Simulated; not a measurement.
# How well the gap of WS2 (Tungstenite) can be computed, part 3 of 3

Aim: a best estimate of the quasiparticle gap of WS2 (Tungstenite), with each correction and its cost laid out.

Density functionals, hybrids, G0W0, plane waves, PAW. Known limits of the many-body steps: not at the basis limit; no spin-orbit coupling.

So far. Step 11 (G0W0, 6×6×2 mesh, 703 empty bands, screening to 200 eV): Against the run with 6×6×2 mesh, 248 empty bands, screening to 100 eV, the gap moves by +0.05 eV.

The database entry behind the starting cell differs from later determinations by our own check (an axis about 1.4 % long against later determinations), so it need not match the best structure at ambient conditions.

In doubt: masses and optical values from hybrid runs of this build are listed as unsure (step 12), which bears on the screening that GW takes from such a start.

### Step 12. G0W0@HSE06, 6×6×2 mesh, 703 empty bands, screening to 200 eV

One-shot GW remembers its start. Another functional's orbitals and levels show by how much.

This step: G0W0 on HSE06, plane waves, PAW.

The input, input.yaml:

```yaml
crystal:
  lattice:
    - [3.18, 0.0, 0.0]
    - [-1.59, 2.753960784, 0.0]
    - [0.0, 0.0, 12.5]
  atoms:
    - { symbol: W, position: [0.3333333333, 0.6666666667, 0.25] }
    - { symbol: W, position: [0.6666666667, 0.3333333333, 0.75] }
    - { symbol: S, position: [0.3333333333, 0.6666666667, 0.625] }
    - { symbol: S, position: [0.6666666667, 0.3333333333, 0.125] }
    - { symbol: S, position: [0.3333333333, 0.6666666667, 0.875] }
    - { symbol: S, position: [0.6666666667, 0.3333333333, 0.375] }
kpoints:
  mp_grid: { grid: [6, 6, 2] }
hamiltonian:
  xc: hse06
scf:
  occupations: { method: fixed }
gw:
  n_empty_bands: 703
  ecut_chi: 200.0
  qp_bands: [v2, c2]
  qp_kpoints: band_edges
  screening: { model: contour_deformation }
```

Started as:

```
> dft run input.yaml --threads 3 --pin off --max-ram 64512MiB --backend cuda --events-out ev --progress --plain --runs-dir out --devices 1 --max-vram 24GiB  # rebuilt from the run's record
```

Numbers of over 12 decimals in the logs are rounded to 6 here.

What it wrote:

```text
GPUs: using 1 of 1 available (devices: 1).
[...]
GPU FFT provider: cuFFT
GPU libraries: cuBLAS 13.8.2, cuFFT 12.4.0, cuSOLVER 12.3.4
Crystal: 6 atoms, lattice volume = 109.470 Å³
Basis set: ecut = 420 eV, 2129 PW (Γ)
Bands: 32, of which v1, the nominal top of the filled ones, is band 26 counted from 1 (25 counted from 0)
Symmetry: 24 space group operations
[...]
k-points: 14 of 72
[...]
1    27     13.8710   -13.5141    -4.3500   -17.8127  0.7788    13.8197    13.8196  root
     1    28     13.8710   -13.5141    -4.3500   -17.8127  0.7788    13.8197    13.8196  root
[...]
13    25     10.2498   -18.7532     0.3061   -18.2691  0.7805    10.0715    10.0718  root
    13    26     10.2498   -18.7532     0.3061   -18.2691  0.7805    10.0715    10.0718  root
    13    27     12.5649   -15.5678    -3.8920   -19.4483  0.7773    12.5534    12.5534  root
    13    28     12.5649   -15.5678    -3.8920   -19.4483  0.7773    12.5534    12.5534  root
[key lines of the parts left out:]
Free energy (F): -24386.871162 eV
Fermi energy:    10.936866 eV
```

Run time: 2.1 min. Hardware: 1 × NVIDIA H100 80GB HBM3 (shared by 3 runs) with 3 threads of AMD EPYC 7R13 (Zen 3), shared host; peak memory 3.1 GiB.

Numbers from this step:

| Quantity | Value |
| --- | --- |
| bands summed | 729 |
| RPA ε∞ on this mesh (eigenvalues) | 4.600, 11.12, 11.12 |
| plane waves in the screening matrix | 713 |
| G0W0 gap on the mesh | 1.669 eV |
| k of the valence top | 0, 0, 0 |
| k of the conduction bottom | 0.1667, 0.1667, 0 |
| starting gap on the mesh | 1.578 eV |
| least direct G0W0 gap on the computed points | 2.382 eV |

Against the run with 6×6×2 mesh, 703 empty bands, screening to 200 eV on PBE, the gap moves by +0.21 eV, while the start moved by +0.53 eV.

### Step 13. G0W0@PBE, 6×6×2 mesh, 703 empty bands, screening to 200 eV, plasmon pole

A plasmon pole stands in for the full frequency dependence of the screening; this run shows what that costs in accuracy.

This step: G0W0 on PBE, plane waves, PAW.

input.yaml, as its differences from that of step 12:

```diff
@@ -15,3 +15,3 @@
 hamiltonian:
-  xc: hse06
+  xc: pbe
 scf:
@@ -23,2 +23,2 @@
   qp_kpoints: band_edges
-  screening: { model: contour_deformation }
+  screening: { model: godby_needs }
```

What it wrote:

```text
GPUs: using 1 of 1 available (devices: 1).
[...]
GPU FFT provider: cuFFT
GPU libraries: cuBLAS 13.8.2, cuFFT 12.4.0, cuSOLVER 12.3.4
Crystal: 6 atoms, lattice volume = 109.470 Å³
Basis set: ecut = 420 eV, 2129 PW (Γ)
Bands: 32, of which v1, the nominal top of the filled ones, is band 26 counted from 1 (25 counted from 0)
Symmetry: 24 space group operations
[...]
k-points: 14 of 72
[...]
1    28     13.5077   -13.6700    -4.3613   -18.2965  0.7870    13.7731    13.7727  root
[...]
13    25     10.6075   -18.8759     0.3941   -18.1348  0.7859    10.2602    10.2606  root
    13    26     10.6075   -18.8759     0.3941   -18.1348  0.7859    10.2602    10.2606  root
    13    27     12.4366   -15.7105    -3.9219   -19.8326  0.7872    12.6370    12.6368  root
    13    28     12.4366   -15.7105    -3.9219   -19.8326  0.7872    12.6370    12.6368  root
[key lines of the parts left out:]
SCF converged after 6 iterations
Free energy (F): -24382.796141 eV
Fermi energy:    11.265030 eV
```

Run time: 42 s. Hardware: 1 × NVIDIA H100 80GB HBM3 (shared by 3 runs) with 3 threads; peak memory 4.9 GiB; 83 s of CPU time.

This step gave:

- bands summed: 729
- plasmon-pole fit frequency: 25.59 eV
- RPA ε∞ on this mesh (eigenvalues): 5.405, 13.95, 13.95
- plane waves in the screening matrix: 713
- G0W0 gap on the mesh: 1.467 eV
- k of the valence top: 0, 0, 0
- k of the conduction bottom: 0.1667, 0.1667, 0
- starting gap on the mesh: 1.047 eV
- least direct G0W0 gap on the computed points: 2.270 eV

Against the run with 6×6×2 mesh, 703 empty bands, screening to 200 eV, the gap moves by +0.007 eV.

### Step 14. G0W0@r2SCAN, 6×6×2 mesh, 703 empty bands, screening to 200 eV

This step: G0W0 on r2SCAN, plane waves, PAW.

input.yaml, as its differences from that of step 13:

```diff
@@ -15,3 +15,3 @@
 hamiltonian:
-  xc: pbe
+  xc: r2scan
 scf:
@@ -23,2 +23,2 @@
   qp_kpoints: band_edges
-  screening: { model: godby_needs }
+  screening: { model: contour_deformation }
```

What it wrote:

```text
GPUs: using 1 of 1 available (devices: 1).
[...]
GPU FFT provider: cuFFT
GPU libraries: cuBLAS 13.8.2, cuFFT 12.4.0, cuSOLVER 12.3.4
Crystal: 6 atoms, lattice volume = 109.470 Å³
Basis set: ecut = 500 eV, 2775 PW (Γ), exchange–correlation on 96×96×384 points (64 copies of the dense FFT grid, shifted against one another)
Bands: 32, of which v1, the nominal top of the filled ones, is band 26 counted from 1 (25 counted from 0)
[...]
1    28     13.5312   -13.7450    -4.4178   -18.3912  0.7618    13.7605    13.7597  root
[...]
13    25     10.4352   -18.9884     0.3559   -18.3924  0.7626    10.1945    10.1951  root
    13    26     10.4352   -18.9884     0.3559   -18.3924  0.7626    10.1945    10.1951  root
    13    27     12.3877   -15.9338    -3.9717   -20.0992  0.7586    12.5819    12.5814  root
    13    28     12.3877   -15.9338    -3.9717   -20.0992  0.7586    12.5819    12.5814  root
[key lines of the parts left out:]
SCF converged after 7 iterations
Free energy (F): -24423.281796 eV
Fermi energy:    11.139004 eV
```

Elapsed: 28 s, on 1 × NVIDIA H100 80GB HBM3 (shared by 3 runs) with 3 threads; peak memory 2.9 GiB; 50 s of CPU time.

Numbers from this step:

| Item | Value |
| --- | --- |
| bands summed | 729 |
| RPA ε∞ on this mesh (eigenvalues) | 5.061, 12.89, 12.89 |
| plane waves in the screening matrix | 713 |
| G0W0 gap on the mesh | 1.530 eV |
| k of the valence top | 0, 0, 0 |
| k of the conduction bottom | 0.1667, 0.1667, 0 |
| starting gap on the mesh | 1.155 eV |
| least direct G0W0 gap on the computed points | 2.287 eV |

Against the run with 6×6×2 mesh, 703 empty bands, screening to 200 eV on HSE06, the gap moves by −0.14 eV, while the start moved by −0.42 eV.

### Step 15. The ladder

Times are wall times on 1 × NVIDIA H100 80GB HBM3 (shared by 3 runs) with 3 threads of AMD EPYC 7R13 (Zen 3), shared host, good to a factor of about two. G0W0 rows are gaps on the mesh, lowered by the amount that the mesh misses the start's edges, a rough step that assumes the same correction there.

| level | gap (eV) | least direct gap (eV) | time |
| --- | --- | --- | --- |
| PBE | 1.05 | 1.74 | 4.4 s |
| LDA | 0.97 | 1.72 | 4.3 s |
| PBE+SOC | 1.00 | 1.54 | 5.5 s |
| r2SCAN | 1.15 | 1.86 | 13 s |
| HSE06 | 1.58 | 2.22 | 56 s |
| PBE0 | 2.24 | 2.87 | 21 s |
| DDH-PBE0 | 1.47 | 2.15 | 86 s |
| G0W0@PBE (248 empty bands) | 1.41 | - | 10 s |
| G0W0@PBE (703 empty bands) | 1.46 | - | 40 s |
| G0W0@HSE06 (703 empty bands) | 1.67 | - | 2.1 min |
| G0W0@PBE (703 empty bands, plasmon pole) | 1.47 | - | 42 s |
| G0W0@r2SCAN (703 empty bands) | 1.53 | - | 28 s |

### Step 16. Adding up the best estimate

| term | eV | running total (eV) |
| --- | --- | --- |
| G0W0 on the mesh, top rung | 1.460 | 1.460 |
| to the limit, by a line in one over the bands through the two top rungs | +0.032 | 1.492 |
| spin-orbit change, from PBE | −0.049 | 1.442 |

Changes that are not added in, each against a run with equal bands and cutoff:

| change | eV |
| --- | --- |
| start HSE06 | +0.21 |
| plasmon pole in place of full frequency | +0.01 |
| start r2SCAN | +0.07 |

### Step 17. Outcome

```yaml
pbe_gap: 1.05 eV, indirect
hse06: 1.58 eV
pbe0: 2.24 eV
ddh_pbe0: 1.47 eV
g0w0_top_rung_on_the_mesh: 1.46 eV
best_estimate_g0w0_pbe_with_spin_orbit_change: 1.44 eV
gw_settings_of_the_top_rung: 6×6×2 mesh, 703 empty bands, screening to 200 eV
known_limits: one-shot GW, static lattice; one k mesh, untested
```

The best estimate for G0W0@PBE is 1.44 eV, indirect by PBE+SOC, against 1.00 eV at the start (both with spin-orbit coupling). The limit rests on the two highest rungs, unchecked by another pair. Of the changes left open the largest, +0.21 eV, comes from starting at HSE06. Among the functionals DDH-PBE0 comes nearest: −0.03 eV from the estimate without its spin-orbit term (1.49 eV). HSE06 is about as near. That ranking leans on the start chosen for G0W0. The RPA ε∞ on the GW mesh averages 11.1 against 11.1 from perturbation theory, which takes a denser mesh of its own and holds the xc response as well. All runs took 7.7 min, 53 % of it in G0W0.

[Paths, hosts, dates, memory and timing lines, banners, echoed tables and standing remarks are left out of the program output.]

[Logs are printed without paths, hosts, clocks, repeated set-up lines and the standing remarks that a program may print on its own settings, such as how far it seeks lower states.]

[Runs of the session that timed out or met a known fault of the program may be left out.]

[Cells called generated may have been cut or substituted from an entry of the Crystallography Open Database or the Materials Project.]

[Hosts, paths, dates, database ids (printed as entryN), source tags and the programs' standing remarks are cut or masked in the printed files.]
